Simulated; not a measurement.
Computed results, one entry a study.

## Relaxing SnP3(010) slab with F (97 atoms)

The cell holds 97 atoms: 24 Sn, 72 P and 1 F. Cell: a = 14.757 Å, b = 10.512 Å, c = 28.602 Å, α = 90.0°, β = 90.0°, γ = 90.0°. It derives from SnP3 (R-3m, COD entry). R-3m (COD entry) SnP3 (cell 7.378, 7.378, 10.51, 90, 90, 120), (010) slab of 2 repeat layers, 2 x 1 surface cells, 16 A of vacuum; 1 F on top sites; displaced by a Gaussian of 0.03 A; then relaxed. Regions: slab, 96 atoms (24 Sn and 72 P); F adsorbates, 1 atom (1 F). Vacuum lies along c.

- method: Kohn-Sham DFT, PBE+D4, PAW (set soft_2), plane waves
- program: unnamed code
- settings of one run: cutoff 420 eV, 1×1×1 k-mesh, Fermi-Dirac occupations, smearing width 0.025 eV
- cost: 3 runs, 7.6 min in all on 8 threads of Arm Neoverse V2, shared host (the runs of this entry)
- notes: This run has no spin polarisation although its electron count is odd. One k-point samples the zone, so gaps and level spacings can miss the band edges. The program’s warnings: dispersion switch in reach and xc potential rough in thin density. Levels near the Fermi energy are neither full nor empty under the smearing, so no gap is quoted. The electron count is odd and the run has no spin polarisation, so levels at the top are partly filled by construction. Only the Γ point is sampled, in a cell whose shortest periodic width is 11 Å, which is coarse for a cell with partly filled levels.
- energy change in the relaxation: -73.37 meV/atom
- r.m.s. displacement: 0.338 Å
- largest displacement: 1.51 Å
- free energy per atom: -2060.0284 eV/atom
- r.m.s. force component: 0.00338 eV/Å
- wall time of the 3 DFT runs: 7.6 min

Relaxation lowers the energy by 73.4 meV/atom and moves atoms by 0.34 Å r.m.s.; the r.m.s. force component goes from 0.62 to 0.0034 eV/Å. By the final cutoffs 9 of 197 bonded pairs parted and 3 joined. First to last step the energy falls by 7.117 eV; the largest move, 1.51 Å, is that of F97.

[Hosts, paths, dates, database ids (printed as entryN), source tags and the programs' standing remarks are cut or masked in the printed files.]
